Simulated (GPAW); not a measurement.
# RuPbO3: optical spectrum from first principles, part 2 of 2

Aim: the dielectric function of RuPbO3, and the optical constants that follow from it.

GPAW 26.7.0; DFT, RPBE, plane-wave PAW (GPAW data sets), scalar-relativistic, RPA, optical limit.

So far. Step 2 (Ground state): There are states at the Fermi level within the smearing, so the occupations stay smeared and the carriers get a Drude term.

### 4. Dielectric function, RPA

Transitions between filled and empty bands, summed over the zone, give the optical response, so mesh, band count and broadening shape it.

The induced potential is part of this response.

This step: DFT, RPBE, plane-wave PAW (GPAW data sets), scalar-relativistic, RPA, optical limit (GPAW 26.7.0).

File df.py:

```python
from gpaw.response.df import DielectricFunction

df = DielectricFunction('full.gpw', frequencies={'type': 'nonlinear', 'domega0': 0.03, 'omega2': 8},
                        ecut=80,
                        eta=0.1,
                        nbands=47,
                        rate=0.1,
                        txt='df.txt')
for direction in ['x']:
    df.get_dielectric_function(xc='RPA', direction=direction, filename=f'df_{direction}.csv')
```

Launch:

```sh
$ OMP_NUM_THREADS=1 python df.py
```

The log of the run:

```text
Using integrator: PointIntegrator
NonLinearFrequencyDescriptor(from 0.000 to 100.485 eV, 541 points)
Nonperiodic BCs:  [False False False]
Using integrator: PointIntegrator
NonLinearFrequencyDescriptor(from 0.000 to 100.485 eV, 541 points)
Nonperiodic BCs:  [False False False]
Using integrator: PointIntegrator

Calculating chi0 body with:
    Ground state adapter containing:
    Number of spins: 1
    Number of kpoints: 512
    Number of irreducible kpoints: 35
    Number of completely occupied states: 22
    Number of partially occupied states: 27

    Linear response parametrization:
    q_c: [0.0, 0.0, 0.0]
    Number of frequency points: 541
    Planewave cutoff: 80.0
    Number of bands: 47
    Number of planewaves: 93
    Broadening (eta): 0.1

Integrating chi0 body.

Symmetries of q_c:
    Direct symmetries (Uq -> q): 48
    Indirect symmetries (TUq -> q): 0
In total 48 allowed symmetries.

35 groups of equivalent kpoints. 93.1640625% reduction.

Integral kind: spectral function

Calculating chi0 optical extensions with:
    Ground state adapter containing:
    Number of spins: 1
    Number of kpoints: 512
    Number of irreducible kpoints: 35
    Number of completely occupied states: 22
    Number of partially occupied states: 27

    Linear response parametrization:
    Number of frequency points: 541
    Planewave cutoff: 80.0
    Number of bands: 47
    Number of planewaves: 93
    Broadening (eta): 0.1
Integrating chi0 head and wings.

Symmetries of q_c:
    Direct symmetries (Uq -> q): 48
    Indirect symmetries (TUq -> q): 0
In total 48 allowed symmetries.

35 groups of equivalent kpoints. 93.1640625% reduction.

Integral kind: spectral function wings

Calculating drude chi0 with:
    Number of frequency points:541
    Plasma frequency decay rate: 0.1 eV

    Ground state adapter containing:
    Number of spins: 1
    Number of kpoints: 512
    Number of irreducible kpoints: 35
    Number of completely occupied states: 22
    Number of partially occupied states: 27

Symmetries of q_c:
    Direct symmetries (Uq -> q): 48
    Indirect symmetries (TUq -> q): 0
In total 48 allowed symmetries.

35 groups of equivalent kpoints. 93.1640625% reduction.

Integral kind: intraband
Plasma frequency:
[[3.23+0.j 0.  +0.j 0.  +0.j]
 [0.  +0.j 3.23+0.j 0.  +0.j]
 [0.  +0.j 0.  +0.j 3.23+0.j]]
```

It took 11 s on 1 thread of Arm Neoverse V2, shared host; peak memory 0.49 GiB.

The Im ε, E ∥ x has structure finer than the step of the table below, so its rows give means over 1 eV, whole bins alone (the curve runs from 0.305 to 21.8 eV). Peaks (eV: height): 2.2: 6.00, 2.7: 6.80, 3.7: 9.77, 4.7: 9.38, 5.1: 9.23, 6.7: 6.79, 14.0: 3.37.

Sum at mesh points, not converged in k. Table of Im ε, E ∥ x by photon energy; means over each step:

photon energy (eV), Im ε, E ∥ x and a bar from the least value:
```
        1        6.9 ########################
        2        4.0 ############
        3        5.4 ##################
        4        6.6 #######################
        5        8.3 ##############################
        6        6.5 #######################
        7        5.4 ##################
        8        4.1 #############
        9        2.6 #######
       10        1.3 #
       11        1.0 
       12        1.0 
       13        1.9 ####
       14        2.3 ######
       15        1.3 ##
       16        1.1 #
       17        1.0 
       18        1.1 
       19        1.0 
       20        1.3 ##
       21        1.5 ##
```

Values under 1 per cm are given as 1; sum at mesh points, not converged in k. Absorption coefficient, E ∥ x against photon energy:

photon energy (eV), log10 absorption coefficient, E ∥ x (1/cm) and a bar from the least value:
```
    0.492        5.5 #############
    1.010        5.4 ##########
    1.486        5.0 
    1.985        5.1 ####
    2.508        5.3 ########
    3.018        5.4 ##########
    3.510        5.7 ################
    3.980        5.7 ##################
    4.516        5.7 #################
    4.981        5.9 ######################
    5.515        6.0 ########################
    6.021        6.0 #######################
    6.494        6.1 #########################
    6.985        6.1 ###########################
    7.496        6.1 ##########################
    8.026        6.2 ############################
    8.516        6.1 ###########################
    9.023        6.1 ##########################
    9.483        6.1 ###########################
   10.026        6.0 ########################
   10.519        6.0 #######################
   11.029        5.8 ####################
   11.479        5.8 ##################
   12.023        5.7 ##################
   12.504        5.9 #####################
   13.000        6.0 ########################
   13.512        6.0 #########################
   14.040        6.3 ##############################
   14.493        6.1 ###########################
   14.960        6.1 #########################
   15.536        6.0 ########################
   16.031        6.0 ########################
   16.541        6.0 #######################
   16.959        6.0 ########################
   17.496        6.0 ########################
   18.049        6.0 ########################
   18.504        6.0 #######################
   18.969        6.0 #######################
   19.447        5.9 ######################
   20.061        6.1 ##########################
   20.438        6.1 ###########################
   20.953        6.2 ############################
   21.482        6.2 #############################
```

The Im ε, E ∥ x has structure finer than the step of the table below, so its rows give means over 0.5 eV, whole bins alone (the curve runs from 0.305 to 21.8 eV). Peaks (eV: height): without local fields 2.17: 6.11, 2.70: 6.87, 3.72: 9.89, 4.70: 9.62, 5.08: 9.52, 6.18: 7.39, 6.71: 7.57; with local fields 2.17: 6.00, 2.70: 6.80, 3.72: 9.77, 4.75: 9.38, 5.08: 9.23, 6.71: 6.79, 14.04: 3.37.

Sum at mesh points, not converged in k. Table of Im ε, E ∥ x by photon energy; means over each step:

| photon energy (eV) | without local fields | with local fields |
| --- | --- | --- |
| 1.0 | 4.68 | 4.68 |
| 1.5 | 2.52 | 2.50 |
| 2.0 | 4.50 | 4.42 |
| 2.5 | 5.52 | 5.43 |
| 3.0 | 4.91 | 4.78 |
| 3.5 | 7.66 | 7.42 |
| 4.0 | 6.46 | 6.24 |
| 4.5 | 6.89 | 6.61 |
| 5.0 | 8.89 | 8.63 |
| 5.5 | 7.46 | 7.18 |
| 6.0 | 6.69 | 6.46 |
| 6.5 | 6.89 | 6.28 |
| 7.0 | 5.96 | 5.35 |
| 7.5 | 5.29 | 4.89 |
| 8.0 | 4.19 | 4.05 |
| 8.5 | 3.40 | 3.30 |
| 9.0 | 2.47 | 2.48 |
| 9.5 | 1.82 | 1.83 |
| 10.0 | 1.38 | 1.33 |
| 10.5 | 1.28 | 1.16 |
| 11.0 | 1.04 | 0.901 |
| 11.5 | 1.23 | 0.968 |
| 12.0 | 1.10 | 0.921 |
| 12.5 | 2.04 | 1.53 |
| 13.0 | 2.52 | 1.87 |
| 13.5 | 2.29 | 2.06 |
| 14.0 | 1.78 | 2.69 |
| 14.5 | 1.60 | 1.64 |
| 15.0 | 1.31 | 1.30 |
| 15.5 | 1.22 | 1.19 |
| 16.0 | 1.11 | 1.08 |
| 16.5 | 1.11 | 1.02 |
| 17.0 | 1.17 | 1.03 |
| 17.5 | 1.25 | 1.13 |
| 18.0 | 1.14 | 1.06 |
| 18.5 | 1.26 | 0.987 |
| 19.0 | 1.19 | 0.959 |
| 19.5 | 1.35 | 1.04 |
| 20.0 | 1.64 | 1.38 |
| 20.5 | 1.59 | 1.42 |
| 21.0 | 1.73 | 1.56 |
| 21.5 | 1.62 | 1.50 |

The loss function −Im 1/ε at q → 0, E ∥ x has structure finer than the step of the table below, so its rows give means over 1 eV, whole bins alone (the curve runs from 0.305 to 21.8 eV). Peaks (eV: height): 1.2: 0.367, 11.1: 1.14, 16.5: 0.900, 18.0: 0.819.

Sum at mesh points, not converged in k. Table of loss function −Im 1/ε at q → 0, E ∥ x by energy loss; means over each step:

energy loss (eV), loss function −Im 1/ε at q → 0, E ∥ x and a bar:
```
        1       0.14 ##
        2       0.08 
        3       0.08 
        4       0.10 #
        5       0.10 #
        6       0.15 ##
        7       0.18 ####
        8       0.23 #####
        9       0.30 ########
       10       0.63 ###################
       11       0.94 ##############################
       12       0.53 ################
       13       0.39 ###########
       14       0.41 ###########
       15       0.75 #######################
       16       0.84 ##########################
       17       0.76 ########################
       18       0.75 #######################
       19       0.68 #####################
       20       0.53 ################
       21       0.57 #################
```

The reflectivity at normal incidence, E ∥ x has structure finer than the step of the table below, so its rows give means over 0.5 eV, whole bins alone (the curve runs from 0.305 to 21.8 eV). Peaks (eV: height): 3.76: 36.6, 5.12: 37.0, 6.99: 38.7, 8.03: 44.7, 8.77: 40.5, 9.55: 45.9, 14.13: 29.5.

Sum at mesh points, not converged in k. The reflectivity at normal incidence, E ∥ x by photon energy; means over each step:

| photon energy (eV) | reflectivity at normal incidence, E ∥ x (%) |
| --- | --- |
| 1.0 | 61.2 |
| 1.5 | 16.0 |
| 2.0 | 24.4 |
| 2.5 | 26.5 |
| 3.0 | 24.3 |
| 3.5 | 31.7 |
| 4.0 | 28.0 |
| 4.5 | 28.8 |
| 5.0 | 34.9 |
| 5.5 | 34.1 |
| 6.0 | 31.7 |
| 6.5 | 33.8 |
| 7.0 | 36.2 |
| 7.5 | 33.5 |
| 8.0 | 40.2 |
| 8.5 | 35.7 |
| 9.0 | 36.5 |
| 9.5 | 40.8 |
| 10.0 | 29.5 |
| 10.5 | 22.5 |
| 11.0 | 13.6 |
| 11.5 | 6.91 |
| 12.0 | 4.53 |
| 12.5 | 7.69 |
| 13.0 | 10.9 |
| 13.5 | 12.1 |
| 14.0 | 21.8 |
| 14.5 | 22.5 |
| 15.0 | 16.5 |
| 15.5 | 13.6 |
| 16.0 | 11.6 |
| 16.5 | 9.44 |
| 17.0 | 7.90 |
| 17.5 | 8.05 |
| 18.0 | 8.72 |
| 18.5 | 6.99 |
| 19.0 | 6.21 |
| 19.5 | 5.22 |
| 20.0 | 8.46 |
| 20.5 | 9.36 |
| 21.0 | 11.5 |
| 21.5 | 13.5 |

Optical constants at common wavelengths, from n + ik = √ε:

| wavelength (nm) | n | k | R (%) | 1/α |
| --- | --- | --- | --- | --- |
| 1550 | 0.96 | 3.831 | 79.2 | 32 nm |
| 800 | 1.96 | 0.530 | 13.3 | 120 nm |
| 633 | 2.62 | 0.689 | 22.8 | 73 nm |
| 450 | 2.60 | 1.288 | 28.9 | 28 nm |
| 365 | 2.99 | 0.943 | 28.8 | 31 nm |
| 308 | 2.12 | 1.302 | 25.8 | 19 nm |
| 193 | 1.75 | 1.793 | 35.1 | 8.6 nm |

In reflection the computed colour is grey: x = 0.307, y = 0.320, luminous reflectivity 26 %.

### 5. Outcome

**Reading.** At this level (RPBE, RPA) RuPbO3 is a metal. The mesh is too coarse to trust the carriers' weight, the reflectivity or the colour to better than tens of per cent. In reflection the computed colour is grey: x = 0.307, y = 0.320, luminous reflectivity 26 %. The carriers' damping of 0.1 eV is typed, not computed; it shapes the response at the lowest energies. The run has no spin polarisation; magnetic order or correlation, untested here, could change the spectrum. Spin-orbit coupling is left out although heavy atoms are present. The curves end at 22 eV, about where the summed bands run out. In this version of GPAW the matrix elements of the optical limit are incomplete, which can lower ε − 1 by up to a tenth where first-row anions or d states rule, and shift it by more in d metals. GPAW's carrier term has the form −ωp²/(ω + i·rate)², which damps like twice the rate and fails at low energy, so the curves leave the lowest energies out. The sum runs over mesh points 0.20 Å⁻¹ apart with no interpolation, so peaks are partly noise of the mesh, and the Drude plasma energy, a sum over the Fermi surface, isn't converged.

[Machine, clock and banner lines and Python warnings are left out of the logs.]

[Logs are printed without paths, hosts, clocks, repeated set-up lines and the standing remarks that a program may print on its own settings, such as how far it seeks lower states.]

[Hosts, paths, dates, database ids (printed as entryN), source tags and the programs' standing remarks are cut or masked in the printed files.]
